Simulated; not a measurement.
# ZrS2 (model structure) sheet: optical absorption, part 2 of 2

Wanted: the polarisability per area and the absorbance of a ZrS2 (model structure) sheet. The structure is a model built here, which may or may not match a known phase.

DFT, PBE, plane-wave PAW, default files, scalar-relativistic, independent-particle optical response without local fields.

So far. Step 3 (Ground state and bands): There is a gap, 1.20 eV on the path, so no carriers' term is needed.

## 4. Spectrum

With the density converged, the vertical transitions are summed over the zone.

This step: DFT, PBE, plane-wave PAW, default files, scalar-relativistic, independent-particle optical response without local fields.

File input.yaml:

```yaml
crystal:
  lattice:
    - [3.6859212723, 3.0e-09, 0.0]
    - [-1.8429606388, 3.1921014567, 0.0]
    - [0.0, 0.0, 17.9]
  atoms:
    - { symbol: Zr, position: [0.0, 0.0, 0.5] }
    - { symbol: S, position: [0.3333333333, 0.6666666667, 0.4191141552] }
    - { symbol: S, position: [0.6666666667, 0.3333333333, 0.5808858448] }
kpoints:
  mp_grid: { grid: [8, 8, 1] }
scf:
  occupations: { method: fixed }
hamiltonian:
  xc: pbe
  pseudopotentials: { kind: paw }
output:
  optics:
    e_range: [0, 10]
    de: 0.05
    sigma: 0.05
    nscf_kmesh: { grid: [15, 15, 1] }
    bands: { spectra_wanted_up_to: 10 }
```

Started as:

```sh
dft run input.yaml --threads 4 --pin off --max-ram 8192MiB --backend cpu --events-out ev --progress --plain --runs-dir out
```

Numbers of over 12 decimals in the logs are rounded to 6 here.

Log:

```text
[...]
Crystal: 3 atoms, lattice volume = 210.608 Å³
Basis set: ecut = 420 eV, 4115 PW (Γ)
Bands: 16, of which v1, the nominal top of the filled ones, is band 12 counted from 1 (11 counted from 0)
Symmetry: 12 space group operations
[...]
k-points: 10 of 64
[...]
SCF iter   1: F=—  HF=-5992.643165 eV  |F-HF|=—  |Δ(HF+E_count)|=         —  Δρ=8.85e-4  dr2=2.15e-3  ethr=1.77e-3  ⟨swp⟩=5.7  Hψ=837  notcnv=0  defer=18
[...]
SCF iter   9: F=-5992.644051 eV  HF=-5992.644051 eV  |F-HF|=7.28e-12  |Δ(HF+E_count)|=  2.90e-10  Δρ=2.69e-8  dr2=6.49e-13  ethr=1.00e-12  ⟨swp⟩=7.1  Hψ=637  notcnv=0
SCF 1 converged in 9 iterations: F = -5992.644051 eV  dr2 = 6.49e-13
[...]
output.optics: what the bands over the 33 summed would add to eps1, eps2 and the energy-loss function is held between a lower and an upper bound (10 Lanczos steps). eps1, eps2 and their loss function (loss_summed_bands) are given on every row as the summed bands alone make them. Along an axis, on a row where the two bounds hold the loss function to about 1 % of the greater of itself and 0.5 % of |1/eps|, its cell (loss_completed) is given, with the completed eps1 and eps2 that it is formed of (a cell that is left empty reads nan in the table and null in the record). The two bounds hold it so along every axis on all 201 rows up to 10.000 eV. [rest of the remark cut]
SCF converged after 9 iterations
Free energy (F): -5992.644051 eV
[...]
Internal energy: -5992.644051 eV  (E = F + TS)
E sigma→0 (E₀):  -5992.644051 eV
Fermi energy:    -2.138666 eV
[...]
--- Band table (eV; the first three rows and the last of 10) ---
  k-point 0: bands = [... 8 lower, -4.7384, -2.9212, -2.1387, -2.1387, -0.4481, -0.4481, 0.4983, 3.0914]
  k-point 1: bands = [... 8 lower, -4.6476, -3.0312, -2.6218, -2.5153, -0.3761, 0.0239, 0.7072, 2.5002]
  k-point 2: bands = [... 8 lower, -4.4865, -4.3292, -2.9734, -2.5482, -0.5973, 0.6982, 1.1021, 2.4290]
  k-point 9: bands = [... 8 lower, -4.7278, -4.0124, -3.9545, -3.4823, 0.1085, 1.0178, 1.1328, 2.8857]
```

The job ended after 7 s (4 threads of Intel Xeon 6975P-C (Granite Rapids), shared host; peak memory 0.84 GiB; 25 s of CPU time).

Numbers from this step:

* static polarisability along x: 4.936 Å
* onset (0.5 % absorbance, or the direct gap if higher): 1.691 eV
* strongest absorbance peak: 2.368 eV
* peak absorbance: 20.07 %
* least direct gap on the mesh: 1.691 eV
* bands summed: 33
* spectra valid up to: 13.68 eV
* program's estimate of the k-sum error in Im epsilon: 0.1 %
* electrons in the f-sum: 18.47

The absorbance of the free sheet, E ∥ x or y has structure finer than the step of the table below, so its rows give means over 0.25 eV, whole bins alone (the curve runs from 0 to 10 eV). Peaks (eV: height): 2.350: 19.9, 4.150: 10.3, 5.050: 16.2, 5.700: 18.4, 6.250: 16.2, 7.550: 8.69, 9.050: 13.7.

Table of absorbance of the free sheet, E ∥ x or y by photon energy; means over each step:

photon energy (eV), absorbance of the free sheet, E ∥ x or y (%) and a bar:
```
     1.25        0.0 
     1.50        0.0 
     1.75        2.7 #####
     2.00        5.5 #########
     2.25       15.1 ##########################
     2.50       13.3 #######################
     2.75        7.3 #############
     3.00        4.7 ########
     3.25        3.2 #####
     3.50        2.5 ####
     3.75        3.2 #####
     4.00        6.3 ###########
     4.25        8.2 ##############
     4.50        8.1 ##############
     4.75        8.4 ##############
     5.00       15.0 ##########################
     5.25       15.1 ##########################
     5.50       17.6 ##############################
     5.75       16.3 ############################
     6.00       14.5 #########################
     6.25       15.5 ##########################
     6.50       12.7 ######################
     6.75        8.2 ##############
     7.00        7.2 ############
     7.25        5.7 ##########
     7.50        7.3 ############
     7.75        5.8 ##########
     8.00        5.3 #########
     8.25        7.4 #############
     8.50        6.2 ###########
     8.75        7.8 #############
     9.00       11.7 ####################
     9.25        8.6 ###############
     9.50        9.0 ###############
     9.75        8.3 ##############
```

Im polarisability per area, E ∥ x or y against photon energy; read off at these points:

photon energy (eV), Im polarisability per area, E ∥ x or y (Å) and a bar:
```
    1.500        0.0 
    1.750        3.3 ######
    2.000        4.2 ########
    2.250       12.3 ######################
    2.350       16.8 ##############################
    2.500        8.9 ################
    2.750        4.5 ########
    3.000        2.5 #####
    3.250        1.6 ###
    3.500        1.1 ##
    3.750        1.4 ##
    4.000        2.3 ####
    4.100        4.4 ########
    4.250        3.1 ######
    4.500        2.8 #####
    4.750        1.9 ###
    5.000        5.7 ##########
    5.250        5.2 #########
    5.500        5.9 ###########
    5.600        6.4 ###########
    5.750        5.4 ##########
    6.000        4.3 ########
    6.250        4.9 #########
    6.500        3.7 #######
    6.750        2.0 ####
    7.000        1.7 ###
    7.250        1.4 ##
    7.500        2.0 ###
    7.750        1.2 ##
    8.000        1.0 ##
    8.250        1.5 ###
    8.500        1.2 ##
    8.750        1.5 ###
    9.000        2.7 #####
    9.050        2.8 #####
    9.250        1.7 ###
    9.500        1.7 ###
    9.750        1.4 ###
   10.000        1.5 ###
```

The Re polarisability per area, E ∥ x or y by photon energy:

```
photon energy (eV)  Re polarisability per area, E ∥ x or y (Å)
               0.0                                        4.94
               0.5                                        5.09
               1.0                                        5.64
               1.5                                        7.43
               2.0                                        9.83
               2.5                                       -3.44
               3.0                                      -0.749
               3.5                                        1.48
               4.0                                        3.95
               4.5                                        2.46
               5.0                                        3.08
               5.5                                       0.712
               6.0                                      -0.694
               6.5                                       -2.65
               7.0                                       -1.51
               7.5                                      -0.603
               8.0                                      -0.505
               8.5                                      -0.436
               9.0                                      -0.117
               9.5                                      -0.732
              10.0                                      -0.496
```

## 5. Static response with local fields

A static field by perturbation theory: the induced potential is included, and the Born charges come with it.

This step: DFT, PBE, plane-wave PAW, default files, scalar-relativistic, static field response by perturbation theory with local fields.

input.yaml, the sections that differ from step 4:

```yaml
crystal:
  lattice:
    - [3.6859212723, 3.0e-09, 0.0]
    - [-1.8429606388, 3.1921014567, 0.0]
    - [0.0, 0.0, 17.9]
  atoms:
    - { symbol: Zr, position: [0.0, 0.0, 0.5] }
    - { symbol: S, position: [0.3333333333, 0.6666666667, 0.4191141552] }
    - { symbol: S, position: [0.6666666667, 0.3333333333, 0.5808858448] }
  periodic: [true, true, false]
dielectric: {}
# kpoints, scf, hamiltonian: as in step 4
# output: removed
```

Log:

```text
[...]
Warning: crystal.symmetry: narrowed to the stabiliser of the run's FFT grids — unitary ops 12 → 6. A dielectric: run reduces its k-points by its symmetry operations and, unless it solves one direction alone, fills in the field directions that it does not solve by them, which is exact only for operations that map its FFT grids onto themselves: under any other, a row that it fills in would bear another direction's share of the grids' error, or an atom's Born charges a like atom's. Excluded: 6 operations. The run can therefore solve more perturbations, solve them on more k-points, or both, and cost more. [rest of the remark cut]
[...]
Crystal: 3 atoms, lattice volume = 348.168 Å³
Basis set: ecut = 420 eV, 6807 PW (Γ), exchange–correlation on 50×50×400 points (8 copies of the dense FFT grid, shifted against one another)
Bands: 16, of which v1, the nominal top of the filled ones, is band 12 counted from 1 (11 counted from 0)
Symmetry: 12 space group operations
k-points: 21 of 64 (irreducible under 2 space group operations, time reversal used)
[...]
SCF iter   1: F=—  HF=-5992.643809 eV  |F-HF|=—  |Δ(HF+E_count)|=         —  Δρ=7.10e-4  dr2=2.26e-3  ethr=1.77e-3  ⟨swp⟩=6.8  Hψ=2087  notcnv=0  defer=40
[...]
SCF iter   9: F=-5992.644035 eV  HF=-5992.644035 eV  |F-HF|=7.28e-11  |Δ(HF+E_count)|=   7.65e-9  Δρ=1.97e-7  dr2=9.72e-11  ethr=1.00e-12  ⟨swp⟩=9.7  Hψ=2248  notcnv=0
SCF 1 converged in 9 iterations: F = -5992.644035 eV  dr2 = 9.72e-11
[...]
DFPT response loops at Γ: preconditioner auto → none (the input reference at scf.mixing.eps_inf says where Resta's filter doesn't serve); β = 0.50; Broyden in place of MSR1
── the response to a field inside a basis, on 10×10×1 k-points: an SCF that follows is theirs, and a resumed run solves both again ──
Bands: 13, of which v1, the nominal top of the filled ones, is band 12 counted from 1 (11 counted from 0)
k-points: 30
[...]
Eigensolver: Dense (30 Hₖ)
SCF iter   1: F=—  HF=-5992.642358 eV  |F-HF|=—  |Δ(HF+E_count)|=         —  Δρ=4.66e-5  dr2=8.79e-6  ethr=1.00e-1
[...]
SCF iter   4: F=-5992.642358 eV  HF=-5992.642358 eV  |F-HF|=7.20e-8  |Δ(HF+E_count)|=   2.67e-7  Δρ=7.18e-6  dr2=5.06e-8  ethr=2.24e-9
SCF 1 converged in 4 iterations: F = -5992.642358 eV  dr2 = 5.06e-8
[...]
SCF converged after 9 iterations
Free energy (F): -5992.644035 eV
[...]
Internal energy: -5992.644035 eV  (E = F + TS)
E sigma→0 (E₀):  -5992.644035 eV
Fermi energy:    -6.469135 eV
[...]
--- Band table (eV; the first three rows and the last of 21) ---
  k-point 0: bands = [... 8 lower, -9.0689, -7.2517, -6.4691, -6.4691, -4.7786, -4.7786, -3.8322, -1.2391]
  k-point 1: bands = [... 8 lower, -8.9781, -7.3617, -6.9523, -6.8458, -4.7065, -4.3066, -3.6233, -1.8305]
  k-point 2: bands = [... 8 lower, -8.8170, -8.6597, -7.3039, -6.8786, -4.9278, -3.6323, -3.2284, -1.9016]
  k-point 20: bands = [... 8 lower, -8.8438, -8.4477, -8.3975, -7.5016, -4.1919, -3.6809, -3.0011, -1.7128]
--- Dielectric response (ions clamped): 3 representative field directions + reference, inside a basis on a mesh of 100 k-points (Σ response iterations 15) ---
  ε∞ (high-frequency dielectric tensor):
        2.958043     0.000000     0.000000
        0.000000     2.958043    -0.000000
        0.000000    -0.000000     1.158794
  α∞ (the layer's polarisability for a field applied outside it; Å, Gaussian; ε∞ is over the cell's 29.591 Å):
        4.610821     0.000000     0.000000
        0.000000     4.610821    -0.000000
        0.000000    -0.000000     0.373929
  Born effective charges Z* (e; rows j = field, columns β = displacement):
    site 0:
         6.96499    0.00000    0.00000
         0.00000    6.96499   -0.00000
         0.00000   -0.00000    0.41065
    site 1:
        -3.48250   -0.00000   -0.00000
        -0.00000   -3.48250    0.00000
        -0.00000    0.00000   -0.20533
    site 2:
        -3.48250   -0.00000   -0.00000
        -0.00000   -3.48250    0.00000
        -0.00000    0.00000   -0.20533
  Z* charge neutrality: 2.932e-3 e pre-enforcement
  solved inside a basis spanned on kpoints, on 10×10×1 k-points transformed towards the longest dipole: ε∞ is read to err by 9.7e-3, Z* by 5.7e-2 e (field_mesh: kpoints solves on kpoints); Z* is corrected for what the basis lacks
```

Run time: 20 s. Hardware: 4 threads; peak memory 1.1 GiB; 68 s of CPU time.

This step gave:

| Item | Value |
| --- | --- |
| static polarisability along x | 4.611 Å |

Polarisability per area with local fields (Å):

```
4.61 0.00 0.00
0.00 4.61 0.00
0.00 0.00 0.37
```

Diagonal elements. Born, by row:

```
atom  Z*xx (e)  Z*yy (e)  Z*zz (e)
 Zr1     6.965     6.965     0.411
  S2    -3.482    -3.482    -0.205
  S3    -3.482    -3.482    -0.205
```

The principal values of the polarisability per area with local fields are 0.37, 4.61 and 4.61 Å.

## 6. What came out

```json
{
 "gap on the path": "1.20 eV",
 "least direct gap on the path": "1.69 eV",
 "static polarisability along x": "4.94 Å",
 "onset (0.5 % absorbance, or the direct gap if higher)": "1.69 eV",
 "strongest absorbance peak": "2.37 eV",
 "peak absorbance": "20.1 %",
 "static polarisability along x (static response with local fields)": "4.61 Å"
}
```

What this shows: At this level (PBE, independent particles) the ZrS2 sheet has a static in-plane polarisability of 4.94 Å (4.61 Å with local fields) and absorbs 14.8 % of green light at normal incidence. The gap is indirect (1.20 eV), so absorption without phonons can begin only at the direct gap of 1.69 eV. In the base run the highest peak of the absorbance is 20.1 % of normally incident light, at 2.37 eV (E ∥ x, up to 10 eV). With local fields and the functional's kernel the static response is 4.61 against 4.94 for independent particles (-7 %). In the base spectrum excitons and phonon-assisted transitions are missing, and so are local fields; PBE gaps are as a rule too small, which pulls the onset down and the polarisability up. In the base run ε includes the program's bounded estimate of what the bands above those summed add. In the base run the cell is 17.9 Å high, and the in-plane polarisability is (ε − 1) times that height over 4π; a run in another cell uses its own height.

[Logs are printed without paths, hosts, clocks, repeated set-up lines and the standing remarks that a program may print on its own settings, such as how far it seeks lower states.]

[Hosts, paths, dates, database ids (printed as entryN), source tags and the programs' standing remarks are cut or masked in the printed files.]
